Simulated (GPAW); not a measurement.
RbCl (Fm-3m), treated twice.

The database entry behind the starting cell differs from later determinations by our own check (about 0.5 % short), so it need not match the best structure at ambient conditions.

```cif
data_structure
_symmetry_space_group_name_H-M 'P 1'
_symmetry_Int_Tables_number 1
_cell_length_a 4.6301
_cell_length_b 4.6301
_cell_length_c 4.6301
_cell_angle_alpha 60.000
_cell_angle_beta 60.000
_cell_angle_gamma 60.000
_cell_volume 70.19
loop_
_atom_site_label
_atom_site_type_symbol
_atom_site_fract_x
_atom_site_fract_y
_atom_site_fract_z
_atom_site_occupancy
Rb1 Rb 0.00000 0.00000 0.00000 1
Cl2 Cl 0.50000 0.50000 0.50000 1
```

The cell and positions come from the Crystallography Open Database and are kept as given unless a step says otherwise.

The first (GPAW, G0W0 on PBE, PAW, 4×4×4 mesh, 209 bands, screening to 120 eV, Godby-Needs plasmon pole) moved the gap on the mesh from 5.05 eV to 7.65 eV.

What gap does the second give (GPAW, G0W0 on PBE, PAW, 4×4×4 mesh, 209 bands, screening to 120 eV, full frequency, Hilbert transform)?

7.77 eV, that is +0.12 eV from the first. The treatment of frequency matters here.

These stock PAW sets were not made for GW.

In the G0W0 run levels were corrected at 1 k point alone, so a gap called «on the mesh» is the least over those, and an edge elsewhere would be missed.

Wall times in the study that this comes from, which may hold more runs than are used here (GPAW, PBE, RbCl, 2 atoms, cutoff 450 eV), all on 4 MPI ranks of Arm Neoverse V2, shared host:

| run | k-mesh | bands | screening cutoff | frequencies | wall time |
| --- | --- | --- | --- | --- | --- |
| SCF | 6×6×6 | – | – | – | 4.8 s |
| states at fixed density | 4×4×4 | 460 | – | – | 11 s |
| G0W0 | 4×4×4 | 209 | 120 eV | plasmon pole | 40 s |
| G0W0 | 4×4×4 | 209 | 120 eV | full frequency | 86 s |

Each time is that of one step. Some steps read the files of earlier runs, which need not all be listed here.

[Paths, hosts, dates, memory and timing lines, banners, echoed tables and standing remarks are left out of the program output.]

[Logs are printed without paths, hosts, clocks, repeated set-up lines and the standing remarks that a program may print on its own settings, such as how far it seeks lower states.]

[Runs of the session that timed out or met a known fault of the program may be left out.]

[Hosts, paths, dates, database ids (printed as entryN), source tags and the programs' standing remarks are cut or masked in the printed files.]
